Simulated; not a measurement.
# Electron–phonon scattering in Nb2InC (P6_3/mmc), part 2 of 3

Wanted: the electron–phonon coupling λ, α²F(ω) and the phonon-limited resistivity of Nb2InC (P6_3/mmc), on meshes from cheap to dear.

DFT PBEsol, scalar-relativistic, plane waves, PAW; PAW set soft_1.

So far. Step 2 (Relaxing cell and atoms): The largest force is now 5.4e-4 eV/Å and the largest stress component 0.020 GPa. Step 3 (Relaxing tightly for phonons): The largest force is now 2.9e-4 eV/Å and the largest stress component 0.0020 GPa, small enough for phonons. The relaxed cell has a = 3.155, c = 14.351 Å (conventional setting).

## (4) Lattice stability: q 2×2×1, k 6×6×1

Before any scattering is computed, the phonons show whether the structure is a minimum.

The input, input.yaml:

```yaml
crystal:
  lattice:
    - [3.1545508859, 0.0, 0.0]
    - [-1.577275443, 2.7319212047, 0.0]
    - [0.0, 0.0, 14.3507353683]
  atoms:
    - { symbol: Nb, position: [0.6666666667, 0.3333333333, 0.9172192986] }
    - { symbol: Nb, position: [0.3333333333, 0.6666666667, 0.0827807014] }
    - { symbol: Nb, position: [0.3333333333, 0.6666666667, 0.4172192986] }
    - { symbol: Nb, position: [0.6666666667, 0.3333333333, 0.5827807014] }
    - { symbol: In, position: [0.6666666667, 0.3333333333, 0.25] }
    - { symbol: In, position: [0.3333333333, 0.6666666667, 0.75] }
    - { symbol: C, position: [0.0, 0.0, 0.0] }
    - { symbol: C, position: [0.0, 0.0, 0.5] }
kpoints:
  mp_grid: { grid: [6, 6, 1] }
hamiltonian:
  xc: pbesol
  pseudopotentials: { kind: paw, paw: { folder: soft_1 }, xc_functional: pbe }
scf:
  occupations: { method: methfessel_paxton, width: 0.2 }
output:
  eigenvalues: true
phonons:
  method: dfpt
  qmesh: [2, 2, 1]
  temperatures: { t_max: 1000, t_step: 50 }
  qpath:
    path:
      - [[0.0, 0.0, 0.0], [0.5, 0.0, 0.0], [0.33333333, 0.33333333, 0.0], [0.0, 0.0, 0.0], [0.0, 0.0, 0.5], [0.5, 0.0, 0.5], [0.33333333, 0.33333333, 0.5], [0.0, 0.0, 0.5]]
      - [[0.5, 0.0, 0.5], [0.5, 0.0, 0.0]]
      - [[0.33333333, 0.33333333, 0.5], [0.33333333, 0.33333333, 0.0]]
    npoints: 10
```

Launch:

```
dft run input.yaml --threads 8 --pin off --max-ram 20480MiB --backend cpu --events-out ev --progress --plain --runs-dir out
```

Numbers of over 12 decimals in the logs are rounded to 6 here.

Log:

```text
[...]
Crystal: 8 atoms, lattice volume = 123.674 Å³
Basis set: ecut = 420 eV, 2399 PW (Γ), exchange–correlation on 48×48×192 points (8 copies of the dense FFT grid, shifted against one another)
Bands: 52, of which v1, the nominal top of the filled ones, is band 43 counted from 1 (42 counted from 0)
Symmetry: 24 space group operations
k-points: 7 of 36
[...]
SCF iter   1: F=—  HF=-29535.208270 eV  |F-HF|=—  |Δ(HF+E_count)|=         —  Δρ=9.83e-2  dr2=1.81e1  ethr=3.10e-3  ⟨swp⟩=5.6  Hψ=1407  notcnv=0
[...]
SCF iter  11: F=-29530.290671 eV  HF=-29530.290671 eV  |F-HF|=7.28e-12  |Δ(HF+E_count)|=  7.28e-12  S|Δr|=    0.00e0  Δρ=3.55e-8  dr2=1.61e-12  ethr=1.00e-12  ⟨swp⟩=10.1  Hψ=1641  notcnv=0
SCF 1 converged in 11 iterations: F = -29530.290671 eV  dr2 = 1.61e-12
[...]
phonons: the bands overlap, so this run is a metal and interpolates without the dipole-dipole term. If the crystal is really an insulator or semiconductor, its LO-TO splitting is missing
NSCF: frozen V_eff on 7 k-points
[...]
DFPT response loops at q = (0, 0, 0) (fractional): preconditioner auto → Kerker (q_TF=auto, 2.568 Å⁻¹) (partly filled bands, converged f_vac=0.000); β = 1.00, the filter's whole step (`scf.mixing.beta` (0.50) is not read by the response loops under this deck's `scf.mixing.preconditioner`; to damp them name `kerker` or `kerker_dos`, under which they read `scf.mixing.beta`, and type it under 1.00, their step now; both keys bind the ground state too); Anderson in place of MSR1; while a model of the screening serves, it and β = 1 on shorter waves in the place of filter and β
[...]
SCF converged after 11 iterations
Stability not checked: this state was not tested for a lower state beside it, because cold or Methfessel-Paxton smearing, or corrected tetrahedra, fill the levels in a way that the test cannot read (fill_not_monotonic; see scf.lower_state_search)
Free energy (F): -29530.290671 eV
[...]
Internal energy: -29530.275088 eV  (E = F + TS)
E sigma→0 (E₀):  -29530.286775 eV
Entropy (-TS):   -0.015583 eV (-1.948 meV/atom)
Fermi energy:    16.515413 eV
[...]
--- Band table (eV; the first three rows and the last of 7) ---
  k-point 0: bands = [... 39 lower, 15.6354, 15.9624, 15.9624, 15.9693, 15.9693, 17.4286, 17.4286, 17.5448, ... 5 higher]
  k-point 1: bands = [... 39 lower, 15.0572, 15.5740, 15.9853, 16.4022, 16.4138, 16.4561, 17.1371, 17.3512, ... 5 higher]
  k-point 2: bands = [... 39 lower, 14.6972, 15.1385, 15.3743, 17.2833, 17.3242, 17.4095, 17.5853, 18.4836, ... 5 higher]
  k-point 6: bands = [... 39 lower, 14.4952, 14.9919, 14.9919, 15.0993, 16.5541, 17.0677, 17.0677, 17.9323, ... 5 higher]
--- Phonons (Γ-DFPT): 6 representative perturbations + reference (Σ response iterations 34) ---
  ASR residual: 3.473e-5 → 0.000e0 eV/Å²; symmetrization residual: 1.314e-6 eV/Å²
  ASR residual per site (eV/Å²): 2.87e-5 2.87e-5 2.87e-5 2.87e-5 3.47e-5 3.47e-5 8.72e-6 8.72e-6
  Γ frequencies (cm⁻¹): 0.00 0.00 0.00 70.01 70.01 70.76 70.76 90.71 90.71 117.14 133.35 177.95 177.95 185.18 185.18 192.30 228.28 234.08 605.79 616.63 636.84 636.84 641.18 641.18
--- Phonons (arbitrary-q DFPT): 2 irreducible q on the 2×2×1 mesh ---
  q = [0.0000, 0.0000, 0.0000] (star 1, of the zone-centre solve; hermiticity 1.55e-7, symmetrization 4.14e-11): -0.00 -0.00 0.00 70.01 70.01 70.76 70.76 90.71 90.71 117.14 133.35 177.95 177.95 185.18 185.18 192.30 228.28 234.08 605.79 616.63 636.84 636.84 641.18 641.18
  q = [0.0000, -0.5000, 0.0000] (star 3, 9 solved perturbations in 117 linear systems a pass and spin channel, the states on 13 of 36 k-point pairs; hermiticity 1.89e-7, symmetrization 1.65e-12): 76.84 82.91 113.76 137.54 137.89 140.36 146.05 163.23 172.07 177.67 182.44 198.54 203.09 204.36 229.92 246.55 258.00 268.27 579.50 592.81 604.66 612.18 613.14 624.58
  sum rule: each row above includes the acoustic sum rule's correction from the zone centre's row sums; it moved no ω² by more than (0.44 cm⁻¹)²
  mesh force constants: q→R imaginary residual 1.92e-17; ASR residual 3.473e-5 → 0.000e0 eV/Å²; symmetrization residual 2.132e-14 eV/Å²
  interpolated dispersion: 93 rows × 24 modes
  density of states and harmonic sums: on the 22×22×5 q-mesh, interpolated from the force constants of a 2×2×1 supercell (no non-analytic term)
  largest difference from the sums on the solved wave vectors: F 1.30e-1 eV, S 1.95e-4 and C_V 6.45e-5 eV/K
  zero-point energy: 0.409434 eV/cell   skipped modes (ω ≤ 0): 3   left out of the sums: 5.17e-5 of the cell's modes: C_V's classical limit lies that fraction below 3 k_B per atom; for a crystal, a wire or a layer, F and S can be off by more, and a phonons.interpolated_qmesh denser along its periods is the remedy for the sampling
```

Wall time 34 s (8 threads of Arm Neoverse V1, shared host); peak memory 2.4 GiB.

Numbers from this step:

```yaml
zero_point_energy: 0.4094 eV/cell
share_of_imaginary_modes_in_the_plain_interpolation_between_solved_wavevectors: 0
highest_frequency_solved_or_plainly_interpolated: 641.2 cm⁻¹
debye_temperature_second_moment: 632 K
```

Solved on the 2×2×1 mesh alone; all other wavevectors are interpolated, and an axis with one point has no dispersion of its own. Phonon branches along the path, in cm⁻¹:

```
    point  branch 1  branch 2  branch 3  branch 4  branch 21  branch 22  branch 23  branch 24
        Γ         0         0         0        70        637        637        641        641
  halfway        70        74        94       104        623        624        626        631
        M        77        83       114       138        605        612        613        625
  halfway        94        98       120       133        605        610        613        622
        K       116       116       124       128        605        605        616        616
  halfway        78        82       103       110        620        621        621        629
        Γ         0         0         0        70        637        637        641        641
  halfway        21        21        32        57        638        638        641        641
        A        40        40        40        40        639        639        639        639
  halfway        71        71        97        97        625        625        627        627
        L        80        80       125       125        613        613        615        615
  halfway        96        96       126       126        611        611        613        613
        H       115       115       126       126        611        611        611        611
  halfway        80        80       106       106        621        621        625        625
        A        40        40        40        40        639        639        639        639
jump to L        80        80       125       125        613        613        615        615
  halfway        78        82       117       133        608        612        613        622
        M        77        83       114       138        605        612        613        625
jump to H       115       115       126       126        611        611        611        611
  halfway       115       115       125       128        607        607        615        615
        K       116       116       124       128        605        605        616        616
```

Among the solved wavevectors the lowest mode, translations apart, is 70 cm⁻¹, so these are real on this k mesh.

## (5) Resistivity: q 2×2×1, k 6×6×1, scattering 12×12×8

The cheapest meshes give a first estimate and the cost of a run.

Edit input.yaml of step 4 so:

```diff
@@ -33 +33,6 @@
     npoints: 10
+  electrical_resistivity:
+    mesh: [12, 12, 8]
+    temperatures: [20.0, 50.0, 80.0, 100.0, 150.0, 200.0, 273.0, 300.0, 400.0, 500.0, 600.0, 800.0]
+  superconductivity: { mesh: [12, 12, 8], eliashberg_equations: false }
+  electron_occupations: "off"
```

Log:

```text
[...]
Crystal: 8 atoms, lattice volume = 123.674 Å³
Basis set: ecut = 420 eV, 2399 PW (Γ), exchange–correlation on 48×48×192 points (8 copies of the dense FFT grid, shifted against one another)
Bands: 52, of which v1, the nominal top of the filled ones, is band 43 counted from 1 (42 counted from 0)
Symmetry: 24 space group operations
k-points: 7 of 36
[...]
SCF iter   1: F=—  HF=-29535.208270 eV  |F-HF|=—  |Δ(HF+E_count)|=         —  Δρ=9.83e-2  dr2=1.81e1  ethr=3.10e-3  ⟨swp⟩=5.6  Hψ=1407  notcnv=0
[...]
SCF iter  11: F=-29530.290671 eV  HF=-29530.290671 eV  |F-HF|=7.28e-12  |Δ(HF+E_count)|=  7.28e-12  S|Δr|=    0.00e0  Δρ=3.55e-8  dr2=1.61e-12  ethr=1.00e-12  ⟨swp⟩=10.1  Hψ=1641  notcnv=0
SCF 1 converged in 11 iterations: F = -29530.290671 eV  dr2 = 1.61e-12
[...]
SCF iter   1: F=—  HF=-29535.208270 eV  |F-HF|=—  |Δ(HF+E_count)|=         —  Δρ=9.83e-2  dr2=1.81e1  ethr=3.10e-3  ⟨swp⟩=5.6  Hψ=1407  notcnv=0
[...]
SCF iter  11: F=-29530.290671 eV  HF=-29530.290671 eV  |F-HF|=3.64e-12  |Δ(HF+E_count)|=  7.28e-12  S|Δr|=    0.00e0  Δρ=3.55e-8  dr2=1.61e-12  ethr=1.00e-12  ⟨swp⟩=3.0  Hψ=780  notcnv=0
SCF 2 converged in 11 iterations: F = -29530.290671 eV  dr2 = 1.61e-12
[...]
SCF converged after 11 iterations
[...]
Free energy (F): -29530.290671 eV
[...]
Internal energy: -29530.275088 eV  (E = F + TS)
E sigma→0 (E₀):  -29530.286775 eV
Entropy (-TS):   -0.015583 eV (-1.948 meV/atom)
Fermi energy:    16.515413 eV
[...]
--- Band table (eV; the first three rows and the last of 7) ---
  k-point 0: bands = [... 39 lower, 15.6354, 15.9624, 15.9624, 15.9693, 15.9693, 17.4286, 17.4286, 17.5448, ... 5 higher]
  k-point 1: bands = [... 39 lower, 15.0572, 15.5740, 15.9853, 16.4022, 16.4138, 16.4561, 17.1371, 17.3512, ... 5 higher]
  k-point 2: bands = [... 39 lower, 14.6972, 15.1385, 15.3743, 17.2833, 17.3242, 17.4095, 17.5853, 18.4836, ... 5 higher]
  k-point 6: bands = [... 39 lower, 14.4952, 14.9919, 14.9919, 15.0993, 16.5541, 17.0677, 17.0677, 17.9323, ... 5 higher]
[...]
ASR residual: 9.635e-6 → 0.000e0 eV/Å²; symmetrization residual: 2.469e-7 eV/Å²
[...]
--- Phonons (arbitrary-q DFPT): 2 irreducible q on the 2×2×1 mesh ---
[...]
interpolated dispersion: 93 rows × 24 modes
[...]
--- Electrical resistivity: potentials and phonons of a 2×2×1 supercell ---
  scattering by harmonic phonons alone, with no dipole-dipole term; scattering by other electrons, impurities, surfaces and spin disorder is left out, and so is spin–orbit coupling
  the resistivity is that of a variational response, whose dependence on the energy is improved iteratively
  at the Fermi level of each mesh (of a tensor a third of its trace):
           mesh   spin    states/(eV spin)  plasma energy (eV)         λ      λ_tr    ħω_log (meV)
        12×12×8                     1.7976              4.2658    0.3719    0.3953          22.913
          6×6×4                     1.7955              4.2903    0.3660    0.3904          23.682
  resistivity on the deck's mesh, µΩ·cm:
     T (K)       trace/3  mesh converged            xx            yy            zz    lowest order   relaxation time
     20.00     1.8471e-2              no     1.1660e-2     1.1660e-2     3.2091e-2       3.4086e-2         1.9707e-2
     50.00     7.8852e-1              no     5.9866e-1     5.9866e-1      1.1682e0        1.0612e0         7.8903e-1
     80.00      2.9790e0              no      2.2928e0      2.2928e0      4.3514e0        3.4436e0          2.9546e0
    100.00      4.8628e0              no      3.7469e0      3.7469e0      7.0947e0        5.3327e0          4.8179e0
    150.00      9.9001e0              no      7.6228e0      7.6228e0      1.4455e1        1.0299e1          9.8066e0
    200.00      1.5005e1              no      1.1548e1      1.1548e1      2.1918e1        1.5372e1          1.4858e1
    273.00      2.2466e1             yes      1.7281e1      1.7281e1      3.2835e1        2.2825e1          2.2228e1
    300.00      2.5211e1             yes      1.9386e1      1.9386e1      3.6861e1        2.5573e1          2.4937e1
    400.00      3.5263e1             yes      2.7068e1      2.7068e1      5.1654e1        3.5663e1          3.4853e1
    500.00      4.5143e1             yes      3.4592e1      3.4592e1      6.6246e1        4.5617e1          4.4600e1
    600.00      5.4901e1             yes      4.2019e1      4.2019e1      8.0664e1        5.5484e1          5.4225e1
    800.00      7.4164e1             yes      5.6758e1      5.6758e1      1.0898e2        7.5070e1          7.3245e1
  mean free path at 20 K (of a tensor a third of its trace): 12086 nm by what each carries, 9077 by the Fermi surface alone
  Hall coefficient in a weak field at 20 K (a third of the trace): -4.610e-10 m³/C (how far it moves between the two finest meshes is not known); by each state's relaxation time: -5.510e-10 m³/C; by a constant relaxation time: -3.065e-10 m³/C
[...]
the resistivity times a path that all electrons share, by the Fermi surface of the deck's mesh alone (a third of the trace): 1.472e-15 Ω·m²
  not converged in the mesh (λ; λ_tr; the resistivity at 20 K by 25.34 %; the resistivity at 50 K by 3.77 %; the resistivity at 80 K by 6.44 %; the resistivity at 100 K by 6.33 %; the resistivity at 150 K by 4.90 %; the resistivity at 200 K by 3.40 %): between neighbouring meshes, the two finest first, λ moves by 1.59 %, λ_tr by 3.23 % and the resistivity by up to 25.34 %; an estimate, no bound, puts it up to 9.8e-7 % above the Boltzmann equation's exact value after up to 6 iterations (at most 30 are made, fewer where the estimate is under 1.0e-6 % of each spin channel's own resistivity)
  vibrations of 4 cells: unjudged by the run; compare a larger repeat
  the changes of the potential over all sites missed a rigid shift's by 0.00 % (the site terms' by 0.01 %)
  between the force constants' wavevectors the phonons are obtained by Fourier interpolation alone: phonons.electron_occupations is off
--- Superconductivity: potentials and phonons of a 2×2×1 supercell ---
  pairing by harmonic phonons, in the closed forms alone; spin fluctuations are left out, and so is spin–orbit coupling
           mesh         λ    ħω_log (meV)  μ* declared at (meV)
        12×12×8    0.3719          22.913               33.481
          6×6×4    0.3660          23.682               34.558
  λ by the species' shares of the modes' patterns: Nb 0.2323, In 0.0907, C 0.0488
  transition temperature on the deck's mesh (K), isotropic and anisotropic, restricted to the Fermi surface (FSR) and over the full bandwidth (FBW), and the last with the density of states resolved in a narrower window:
        μ*   McMillan   Allen–Dynes      iso. FSR      iso. FBW    aniso. FSR    aniso. FBW  narrow window
      0.08      1.201         1.221             -             -             -             -              -
      0.10      0.717         0.728             -             -             -             -              -
      0.12      0.382         0.387             -             -             -             -              -
      0.13      0.264         0.267             -             -             -             -              -
      0.14      0.174         0.177             -             -             -             -              -
      0.16      0.064         0.065             -             -             -             -              -
      0.20      0.003         0.003             -             -             -             -              -
  not judged without the Eliashberg equations: between neighbouring meshes, the two finest first, λ moves by 1.59 %
  vibrations of 4 cells: unjudged by the run; compare a larger repeat
[...]
```

Wall time 1.8 min (8 threads); peak memory 2.5 GiB; 12 min of CPU time.

This step gave:

```yaml
resistivity_at_300_k: 25.21 μΩ cm, mean of the axes
coupling_constant_lambda: 0.3719
density_of_states_at_the_fermi_level: 1.798 states/eV a spin and cell
log_mean_phonon_energy_omega_log: 22.91 meV
transport_coupling_constant_lambda_tr: 0.4043, 0.4043, 0.3771 (xx, yy, zz)
drude_plasma_energy: 4.66, 4.66, 3.34 eV (xx, yy, zz)
resistivity_times_mean_free_path: 12.34, 12.34, 19.49 × 10⁻¹⁶ Ω m² (xx, yy, zz)
second_moment_phonon_energy_omega: 33.48 meV
```

Some points of the scattering mesh along the symmetry lines, up to three branches each (those of largest λ), at most 39 rows; the frequencies are those of the scattering step, which can differ from the solved and plainly interpolated ones; single rows converge slowly. Mode couplings:

```
    q1      q2     q3  branch  ħω (meV)     λ_q  half width (meV)
0.3333  0.3333      0      11     25.21  0.0285             0.102
0.3333  0.3333      0      12     25.21  0.0285             0.102
0.3333  0.3333      0      18     30.24    0.11             0.569
     0       0  0.375      12     22.35  0.0533              0.15
     0       0  0.375      13     22.35  0.0533              0.15
     0       0  0.375      18      28.8  0.0642             0.301
0.4167  0.1667    0.5       9     23.08  0.0335             0.101
0.4167  0.1667    0.5      10     23.08  0.0335             0.101
0.4167  0.1667    0.5      11     25.05  0.0299             0.106
   0.5       0  0.375       7     18.65  0.0839             0.165
   0.5       0  0.375       8      19.4  0.0655             0.139
   0.5       0  0.375      11     22.76  0.0603             0.176
0.3333  0.3333      0      11     25.21  0.0285             0.102
0.3333  0.3333      0      12     25.21  0.0285             0.102
0.3333  0.3333      0      18     30.24    0.11             0.569
```

By its own test the run is not converged in the mesh. λ = 0.372 and 25.2 μΩ cm at 300 K.

(Part 2 of 3 ends here.)

[Logs are printed without paths, hosts, clocks, repeated set-up lines and the standing remarks that a program may print on its own settings, such as how far it seeks lower states.]

[Hosts, paths, dates, database ids (printed as entryN), source tags and the programs' standing remarks are cut or masked in the printed files.]
